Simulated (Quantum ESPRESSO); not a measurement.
# ZrO2 (Fm-3m): phonons against volume, part 5 of 8

Aim: how the vibrations of ZrO2 shift with volume, and the expansion that follows.

Quantum ESPRESSO 7.5; DFT LDA, scalar-relativistic, plane waves, GBRV ultrasoft pseudopotentials.

So far. Step 4 (Self-consistent run): On a basis chosen for the relaxed cell the pressure is 0.034 GPa, small enough for phonons. Step 5 (Zone-centre response): The Born charges sum to zero within 0.0038 e; the rest is removed before use. Acoustic frequencies in this log differ from zero by the error of the sum rule, which ph.x does not impose.

The database entry behind the starting cell differs from later determinations by our own check (about 0.5 % short), so it need not match the best structure at ambient conditions.

### Step 6. A displaced supercell

One atom (for the harmonic constants) or a pair of atoms (for the cubic ones) is moved by a few hundredths of an ångström; the forces on all atoms give a column of force constants. The threshold is tight because the forces are small.

System of this step: ZrO2. It takes space group Imm2 (No. 44, orthorhombic). Conventional cell: a = 7.111 Å, b = 10.056 Å, c = 7.111 Å, α = 90.00°, β = 90.00°, γ = 90.00°. Nearest to Zr lie 8 O at 2.16 to 2.19 Å. Nearest to Zr lie 8 O at 2.18 Å. Zr has 8 O at 2.18 Å nearest. Nearest to O lie 4 Zr at 2.16 to 2.18 Å. Farther neighbours and most contacts between anions are not listed.

The input, disp-00001.in:

```
&CONTROL
  calculation = 'scf'
  prefix      = 'x'
  outdir      = './tmp'
  pseudo_dir  = './pseudo'
  tprnfor     = .true.
  disk_io     = 'none'
/
&SYSTEM
  ibrav       = 0
  nat         = 24
  ntyp        = 2
  ecutwfc     = 45.0
  ecutrho     = 270.0
  occupations = 'fixed'
  nbnd        = 98
/
&ELECTRONS
  conv_thr         = 1.0d-11
  mixing_beta      = 0.7
  electron_maxstep = 100
/
ATOMIC_SPECIES
 Zr     91.2240  Zr.upf
 O      15.9990  O.upf
CELL_PARAMETERS angstrom
     0.000000000    5.028226324    5.028226324
     5.028226324    0.000000000    5.028226324
     5.028226324    5.028226324    0.000000000
ATOMIC_POSITIONS crystal
 Zr     0.002812550   0.000000000   0.000000000
 Zr     0.500000000   0.000000000   0.000000000
 Zr     0.000000000   0.500000000   0.000000000
 Zr     0.500000000   0.500000000   0.000000000
 Zr     0.000000000   0.000000000   0.500000000
 Zr     0.500000000   0.000000000   0.500000000
 Zr     0.000000000   0.500000000   0.500000000
 Zr     0.500000000   0.500000000   0.500000000
 O      0.125000000   0.125000000   0.125000000
 O      0.625000000   0.125000000   0.125000000
 O      0.125000000   0.625000000   0.125000000
 O      0.625000000   0.625000000   0.125000000
 O      0.125000000   0.125000000   0.625000000
 O      0.625000000   0.125000000   0.625000000
 O      0.125000000   0.625000000   0.625000000
 O      0.625000000   0.625000000   0.625000000
 O      0.375000000   0.375000000   0.375000000
 O      0.875000000   0.375000000   0.375000000
 O      0.375000000   0.875000000   0.375000000
 O      0.875000000   0.875000000   0.375000000
 O      0.375000000   0.375000000   0.875000000
 O      0.875000000   0.375000000   0.875000000
 O      0.375000000   0.875000000   0.875000000
 O      0.875000000   0.875000000   0.875000000
K_POINTS automatic
 3 3 3 0 0 0
```

Run with:

```sh
$ OMP_NUM_THREADS=1 mpirun -n 4 pw.x -nk 4 -in disp-00001.in > disp-00001.out
```

Output:

```text
[banner, memory and clock lines left out]
Program PWSCF v.7.5

     Message from routine setup:
     using ibrav=0 with symmetry is DISCOURAGED, use correct ibrav instead

     G-vector sticks info

     bravais-lattice index     =            0
     lattice parameter (alat)  =      13.4378  a.u.
     unit-cell volume          =    1715.8173 (a.u.)^3
     number of atoms/cell      =           24
     number of atomic types    =            2
     number of electrons       =       192.00
     number of Kohn-Sham states=           98
     kinetic-energy cutoff     =      45.0000  Ry
     charge density cutoff     =     270.0000  Ry
     scf convergence threshold =      1.0E-11
     mixing beta               =       0.7000
     number of iterations used =            8  plain     mixing
     Exchange-correlation= SLA  PZ   NOGX NOGC
                           (   1   1   0   0   0   0   0)

     celldm(1)=  13.437816  celldm(2)=   0.000000  celldm(3)=   0.000000
     celldm(4)=   0.000000  celldm(5)=   0.000000  celldm(6)=   0.000000

     crystal axes: (cart. coord. in units of alat)
               a(1) = (   0.000000   0.707107   0.707107 )
               a(2) = (   0.707107   0.000000   0.707107 )
               a(3) = (   0.707107   0.707107   0.000000 )

     reciprocal axes: (cart. coord. in units 2 pi/alat)
               b(1) = ( -0.707107  0.707107  0.707107 )
               b(2) = (  0.707107 -0.707107  0.707107 )
               b(3) = (  0.707107  0.707107 -0.707107 )

     PseudoPot. # 1 for Zr read from file:
     ./pseudo/Zr.upf
     Pseudo is Ultrasoft + core correction, Zval = 12.0
     Using radial grid of  887 points,  6 beta functions with:
                l(1) =   0
                l(2) =   0
                l(3) =   1
                l(4) =   1
                l(5) =   2
                l(6) =   2
     Q(r) pseudized with  6 coefficients,  rinner =    1.200   1.200   1.200
                                                       1.200   1.200

     PseudoPot. # 2 for O  read from file:
     ./pseudo/O.upf
     Pseudo is Ultrasoft + core correction, Zval =  6.0
     Using radial grid of  737 points,  5 beta functions with:
                l(1) =   0
                l(2) =   0
                l(3) =   1
                l(4) =   1
                l(5) =   2
     Q(r) pseudized with  8 coefficients,  rinner =    0.900   0.900   0.900
                                                       0.900   0.900

     atomic species   valence    mass     pseudopotential
     Zr               12.00    91.22400     Zr( 1.00)
     O                 6.00    15.99900     O ( 1.00)

      4 Sym. Ops. (no inversion) found

   Cartesian axes

     site n.     atom                  positions (alat units)
         1        Zr     tau(   1) = (   0.0000000   0.0019888   0.0019888  )
         2        Zr     tau(   2) = (   0.0000000   0.3535534   0.3535534  )
         3        Zr     tau(   3) = (   0.3535534   0.0000000   0.3535534  )
         4        Zr     tau(   4) = (   0.3535534   0.3535534   0.7071068  )
         5        Zr     tau(   5) = (   0.3535534   0.3535534   0.0000000  )
         6        Zr     tau(   6) = (   0.3535534   0.7071068   0.3535534  )
         7        Zr     tau(   7) = (   0.7071068   0.3535534   0.3535534  )
         8        Zr     tau(   8) = (   0.7071068   0.7071068   0.7071068  )
         9        O      tau(   9) = (   0.1767767   0.1767767   0.1767767  )
        10        O      tau(  10) = (   0.1767767   0.5303301   0.5303301  )
        11        O      tau(  11) = (   0.5303301   0.1767767   0.5303301  )
        12        O      tau(  12) = (   0.5303301   0.5303301   0.8838835  )
        13        O      tau(  13) = (   0.5303301   0.5303301   0.1767767  )
        14        O      tau(  14) = (   0.5303301   0.8838835   0.5303301  )
        15        O      tau(  15) = (   0.8838835   0.5303301   0.5303301  )
        16        O      tau(  16) = (   0.8838835   0.8838835   0.8838835  )
        17        O      tau(  17) = (   0.5303301   0.5303301   0.5303301  )
        18        O      tau(  18) = (   0.5303301   0.8838835   0.8838835  )
        19        O      tau(  19) = (   0.8838835   0.5303301   0.8838835  )
        20        O      tau(  20) = (   0.8838835   0.8838835   1.2374369  )
        21        O      tau(  21) = (   0.8838835   0.8838835   0.5303301  )
        22        O      tau(  22) = (   0.8838835   1.2374369   0.8838835  )
        23        O      tau(  23) = (   1.2374369   0.8838835   0.8838835  )
        24        O      tau(  24) = (   1.2374369   1.2374369   1.2374369  )

     number of k points=     8
                       cart. coord. in units 2pi/alat
        k(    1) = (   0.0000000   0.0000000   0.0000000), wk =   0.0740741
        k(    2) = (   0.2357023   0.2357023  -0.2357023), wk =   0.2962963
        k(    3) = (   0.4714045   0.0000000  -0.0000000), wk =   0.1481481
        k(    4) = (  -0.0000000  -0.4714045   0.4714045), wk =   0.1481481
        k(    5) = (   0.2357023   0.2357023   0.2357023), wk =   0.2962963
        k(    6) = (   0.0000000   0.4714045  -0.0000000), wk =   0.2962963
        k(    7) = (  -0.4714045   0.0000000  -0.4714045), wk =   0.5925926
        k(    8) = (   0.0000000   0.4714045   0.4714045), wk =   0.1481481

     Dense  grid:   128421 G-vectors     FFT dimensions: (  72,  72,  72)

     Smooth grid:    70049 G-vectors     FFT dimensions: (  60,  60,  60)

     Check: negative core charge=   -0.000003

     Initial potential from superposition of free atoms

     starting charge     191.9857, renormalised to     192.0000

     negative rho (up, down):  4.842E-01 0.000E+00
     Starting wfcs are  168 randomized atomic wfcs

     per-process dynamical memory:   151.5 Mb

     Self-consistent Calculation

     iteration #  1     ecut=    45.00 Ry     beta= 0.70
     Davidson diagonalization with overlap
     ethr =  1.00E-02,  avg # of iterations =  2.0

     negative rho (up, down):  5.032E-01 0.000E+00

     total energy              =   -1310.51419558 Ry
     estimated scf accuracy    <       8.72386376 Ry

     iteration #  2     ecut=    45.00 Ry     beta= 0.70
     Davidson diagonalization with overlap
     ethr =  4.54E-03,  avg # of iterations =  4.9

     negative rho (up, down):  5.057E-01 0.000E+00

     total energy              =   -1310.91116270 Ry
     estimated scf accuracy    <      19.03286803 Ry

     iteration #  3     ecut=    45.00 Ry     beta= 0.70
     Davidson diagonalization with overlap
     ethr =  4.54E-03,  avg # of iterations =  3.5

     negative rho (up, down):  5.088E-01 0.000E+00

[...]
estimated scf accuracy    <       0.00001312 Ry

     iteration # 10     ecut=    45.00 Ry     beta= 0.70
     Davidson diagonalization with overlap
     ethr =  6.83E-09,  avg # of iterations =  2.6

     negative rho (up, down):  5.166E-01 0.000E+00

     total energy              =   -1314.87351004 Ry
     estimated scf accuracy    <       0.00000078 Ry

     iteration # 11     ecut=    45.00 Ry     beta= 0.70
     Davidson diagonalization with overlap
     ethr =  4.06E-10,  avg # of iterations =  4.0

     negative rho (up, down):  5.166E-01 0.000E+00

     total energy              =   -1314.87351020 Ry
     estimated scf accuracy    <       0.00000017 Ry

     iteration # 12     ecut=    45.00 Ry     beta= 0.70
     Davidson diagonalization with overlap
     ethr =  8.93E-11,  avg # of iterations =  2.4

     negative rho (up, down):  5.166E-01 0.000E+00

     total energy              =   -1314.87351020 Ry
     estimated scf accuracy    <       0.00000006 Ry

     iteration # 13     ecut=    45.00 Ry     beta= 0.70
     Davidson diagonalization with overlap
     ethr =  2.91E-11,  avg # of iterations =  3.1

     negative rho (up, down):  5.166E-01 0.000E+00

     total energy              =   -1314.87351021 Ry
     estimated scf accuracy    <          6.2E-09 Ry

     iteration # 14     ecut=    45.00 Ry     beta= 0.70
     Davidson diagonalization with overlap
     c_bands:  1 eigenvalues not converged
     ethr =  3.25E-12,  avg # of iterations =  8.0

     negative rho (up, down):  5.166E-01 0.000E+00

     total energy              =   -1314.87351021 Ry
     estimated scf accuracy    <          2.5E-09 Ry

     iteration # 15     ecut=    45.00 Ry     beta= 0.70
     Davidson diagonalization with overlap
     ethr =  1.29E-12,  avg # of iterations =  2.9

     negative rho (up, down):  5.166E-01 0.000E+00

     total energy              =   -1314.87351021 Ry
     estimated scf accuracy    <          1.2E-10 Ry

     iteration # 16     ecut=    45.00 Ry     beta= 0.70
     Davidson diagonalization with overlap
     ethr =  1.00E-13,  avg # of iterations =  4.5

     negative rho (up, down):  5.166E-01 0.000E+00

     total energy              =   -1314.87351021 Ry
     estimated scf accuracy    <          2.0E-10 Ry

     iteration # 17     ecut=    45.00 Ry     beta= 0.70
     Davidson diagonalization with overlap
     ethr =  1.00E-13,  avg # of iterations =  2.0

     negative rho (up, down):  5.166E-01 0.000E+00

     total energy              =   -1314.87351021 Ry
     estimated scf accuracy    <          6.5E-11 Ry

     iteration # 18     ecut=    45.00 Ry     beta= 0.70
     Davidson diagonalization with overlap
     ethr =  1.00E-13,  avg # of iterations =  4.2

     negative rho (up, down):  5.166E-01 0.000E+00

     End of self-consistent calculation

          k = 0.0000 0.0000 0.0000 (  8801 PWs)   bands (ev):

   -35.2128 -35.1538 -35.1538 -35.1538 -35.1534 -35.1343 -35.1343 -35.1340
   -13.9815 -13.9813 -13.9810 -13.9215 -13.9214 -13.9212 -13.9211 -13.3136
   -13.3135 -13.3134 -13.3134 -13.3134 -13.3132 -13.1857 -13.1856 -13.1856
   -13.1856 -13.1856 -13.1856 -13.1855 -13.1853 -13.1005 -13.1005 -13.1004
    -5.5998  -4.5684  -4.5680  -4.5672  -4.5672  -4.1466  -4.1454  -4.1450
    -3.1706  -3.1701  -3.1700  -3.0968  -3.0967  -3.0962  -3.0959  -2.7718
     6.2399   6.2400   6.2403   6.9964   6.9965   6.9967   8.0432   8.0433
     8.0433   8.0437   8.0438   8.0443   8.0444   8.0444   9.2574   9.2575
     9.2575   9.2577   9.2577   9.2580   9.8543   9.8578   9.8590   9.8591
     9.9547   9.9550   9.9564   9.9585  10.8055  10.8070  10.8076  10.8077
    10.8085  10.8086  10.8089  10.8090  10.9245  10.9247  10.9249  10.9254
    10.9262  10.9265  11.9407  11.9412  11.9415  12.4975  12.4975  12.4983
    15.8464  16.2878

          k = 0.2357 0.2357-0.2357 (  8766 PWs)   bands (ev):

   -35.1981 -35.1686 -35.1491 -35.1490 -35.1486 -35.1393 -35.1392 -35.1388
   -13.8720 -13.8716 -13.8713 -13.8457 -13.8451 -13.8447 -13.7367 -13.3983
   -13.3959 -13.3935 -13.3317 -13.3294 -13.3292 -13.3266 -13.2819 -13.2817
   -13.2817 -13.2180 -13.2179 -13.2178 -13.1645 -13.1645 -13.1220 -13.1220
[...]
16.3417  16.3417

          k = 0.4714 0.0000-0.0000 (  8748 PWs)   bands (ev):

[...]
16.1715  16.3952

          k =-0.0000-0.4714 0.4714 (  8736 PWs)   bands (ev):

[...]
16.3559  16.4942

          k = 0.2357 0.2357 0.2357 (  8766 PWs)   bands (ev):

[...]
16.3417  16.3417

          k = 0.0000 0.4714-0.0000 (  8748 PWs)   bands (ev):

[...]
16.1674  16.3920

          k =-0.4714 0.0000-0.4714 (  8736 PWs)   bands (ev):

[...]
16.3560  16.4951

          k = 0.0000 0.4714 0.4714 (  8736 PWs)   bands (ev):

[...]
-4.6484  -4.3865  -4.3858  -3.8877  -3.8723  -3.8680  -3.8443  -3.8291
    -3.7317  -3.7258  -3.5278  -3.5079  -3.5055  -3.5002  -3.4821  -3.3729
     7.2599   7.4511   7.5699   7.5809   7.5889   7.5984   7.7846   7.7849
     7.7863   7.8396   7.8396   7.9902   7.9915   8.2804   8.2806   8.6474
     8.7561   8.7590   8.8970   8.9301   8.9336   9.3787   9.3793   9.3883
     9.5398   9.5425   9.7025  10.2106  10.2106  10.2236  10.4600  10.6351
    10.6356  10.9240  10.9247  11.3427  11.3432  11.3972  11.5284  11.5318
    11.6119  11.6140  11.6964  11.7051  11.7102  11.7142  11.8325  12.0365
    16.3562  16.4952

     highest occupied, lowest unoccupied level (ev):    12.4983   15.8464

!    total energy              =   -1314.87351021 Ry
     estimated scf accuracy    <          2.2E-12 Ry

     The total energy is the sum of the following terms:
     one-electron contribution =    -172.96585471 Ry
     hartree contribution      =     211.15257267 Ry
     xc contribution           =    -258.76967568 Ry
     ewald contribution        =   -1094.29055249 Ry

     convergence has been achieved in  18 iterations

     negative rho (up, down):  5.166E-01 0.000E+00

     Forces acting on atoms (cartesian axes, Ry/au):

     atom    1 type  1   force =    -0.00000000   -0.00844241   -0.00844241
     atom    2 type  1   force =    -0.00000000    0.00502937    0.00502937
     atom    3 type  1   force =     0.00246529   -0.00250237    0.00256341
     atom    4 type  1   force =    -0.00246529    0.00256341   -0.00250237
     atom    5 type  1   force =     0.00246529    0.00256341   -0.00250237
     atom    6 type  1   force =    -0.00246529   -0.00250237    0.00256341
     atom    7 type  1   force =     0.00000000    0.00009824    0.00009824
     atom    8 type  1   force =    -0.00000000   -0.00018419   -0.00018419
     atom    9 type  2   force =    -0.00024745    0.00059399    0.00059399
     atom   10 type  2   force =     0.00041809    0.00039974    0.00039974
     atom   11 type  2   force =     0.00000583    0.00081861    0.00084295
     atom   12 type  2   force =     0.00000756   -0.00053261   -0.00052655
     atom   13 type  2   force =     0.00000583    0.00084295    0.00081861
     atom   14 type  2   force =     0.00000756   -0.00052655   -0.00053261
     atom   15 type  2   force =    -0.00057178    0.00005117    0.00005117
     atom   16 type  2   force =     0.00057967    0.00004117    0.00004117
     atom   17 type  2   force =     0.00057178    0.00005117    0.00005117
     atom   18 type  2   force =    -0.00057967    0.00004117    0.00004117
     atom   19 type  2   force =    -0.00000756   -0.00053261   -0.00052655
     atom   20 type  2   force =    -0.00000583    0.00081861    0.00084295
     atom   21 type  2   force =    -0.00000756   -0.00052655   -0.00053261
     atom   22 type  2   force =    -0.00000583    0.00084295    0.00081861
     atom   23 type  2   force =     0.00024745    0.00059399    0.00059399
     atom   24 type  2   force =    -0.00041809    0.00039974    0.00039974

     Total force =     0.016748     Total SCF correction =     0.000005
     Message from routine punch:
     Nothing written, as per user request (disk_io='none')
```

Run time: 2 min. Hardware: 4 MPI ranks of Intel Xeon at 2.70GHz, shared host.

Numbers from this step:

* gap on the k-mesh: 3.348 eV

Force by atom:

```csv
atom,x (eV/Å),y (eV/Å),z (eV/Å),size
Zr1,0.000,-0.217,-0.217,0.307
Zr2,0.000,0.129,0.129,0.183
Zr3,0.063,-0.064,0.066,0.112
Zr4,-0.063,0.066,-0.064,0.112
Zr5,0.063,0.066,-0.064,0.112
Zr6,-0.063,-0.064,0.066,0.112
Zr7,0.000,0.003,0.003,0.004
Zr8,0.000,-0.005,-0.005,0.007
O9,-0.006,0.015,0.015,0.023
O10,0.011,0.010,0.010,0.018
O11,0.000,0.021,0.022,0.030
O12,0.000,-0.014,-0.014,0.019
O13,0.000,0.022,0.021,0.030
O14,0.000,-0.014,-0.014,0.019
O15,-0.015,0.001,0.001,0.015
O16,0.015,0.001,0.001,0.015
O17,0.015,0.001,0.001,0.015
O18,-0.015,0.001,0.001,0.015
O19,0.000,-0.014,-0.014,0.019
O20,0.000,0.021,0.022,0.030
O21,0.000,-0.014,-0.014,0.019
O22,0.000,0.022,0.021,0.030
O23,0.006,0.015,0.015,0.023
O24,-0.011,0.010,0.010,0.018
```

At this level the gap is 3.35 eV on the k-mesh of the self-consistent run, which can miss the band edges.

### Step 7. Forces on a displaced cell

One atom (for the harmonic constants) or a pair of atoms (for the cubic ones) is moved by a few hundredths of an ångström; the forces on all atoms give a column of force constants. The threshold is tight because the forces are small.

disp-00002.in, as its differences from disp-00001.in of step 6:

```diff
@@ -30,3 +30,3 @@
 ATOMIC_POSITIONS crystal
- Zr     0.002812550   0.000000000   0.000000000
+ Zr     0.000000000   0.000000000   0.000000000
  Zr     0.500000000   0.000000000   0.000000000
@@ -38,3 +38,3 @@
  Zr     0.500000000   0.500000000   0.500000000
- O      0.125000000   0.125000000   0.125000000
+ O      0.127812550   0.125000000   0.125000000
  O      0.625000000   0.125000000   0.125000000
```

Run with:

```sh
$ OMP_NUM_THREADS=1 mpirun -n 4 pw.x -nk 4 -in disp-00002.in > disp-00002.out
```

Output:

```text
[banner, memory and clock lines left out]
Program PWSCF v.7.5

     Message from routine setup:
     using ibrav=0 with symmetry is DISCOURAGED, use correct ibrav instead

     G-vector sticks info

     bravais-lattice index     =            0
     lattice parameter (alat)  =      13.4378  a.u.
     unit-cell volume          =    1715.8173 (a.u.)^3
     number of atoms/cell      =           24
     number of atomic types    =            2
     number of electrons       =       192.00
[...]
atom    1 type  1   force =    -0.00044259    0.00040685    0.00040685
     atom    2 type  1   force =     0.00022313    0.00058515    0.00058515
     atom    3 type  1   force =     0.00001097    0.00081486    0.00084567
[...]
atom   23 type  2   force =     0.00001543   -0.00049884   -0.00049884
     atom   24 type  2   force =    -0.00002612    0.00160105    0.00160105

     Total force =     0.012135     Total SCF correction =     0.000010
     Message from routine punch:
     Nothing written, as per user request (disk_io='none')
[key lines of the parts left out:]
!    total energy              =   -1314.87353801 Ry
convergence has been achieved in  16 iterations
```

It took 2.6 min on 4 MPI ranks.

(Part 5 of 8 ends here.)

[Logs are printed without paths, hosts, clocks, repeated set-up lines and the standing remarks that a program may print on its own settings, such as how far it seeks lower states.]

[Hosts, paths, dates, database ids (printed as entryN), source tags and the programs' standing remarks are cut or masked in the printed files.]

[A step with changed settings may run another functional than the one named; its input shows which.]

[Of the runs on displaced cells, only some may be shown.]
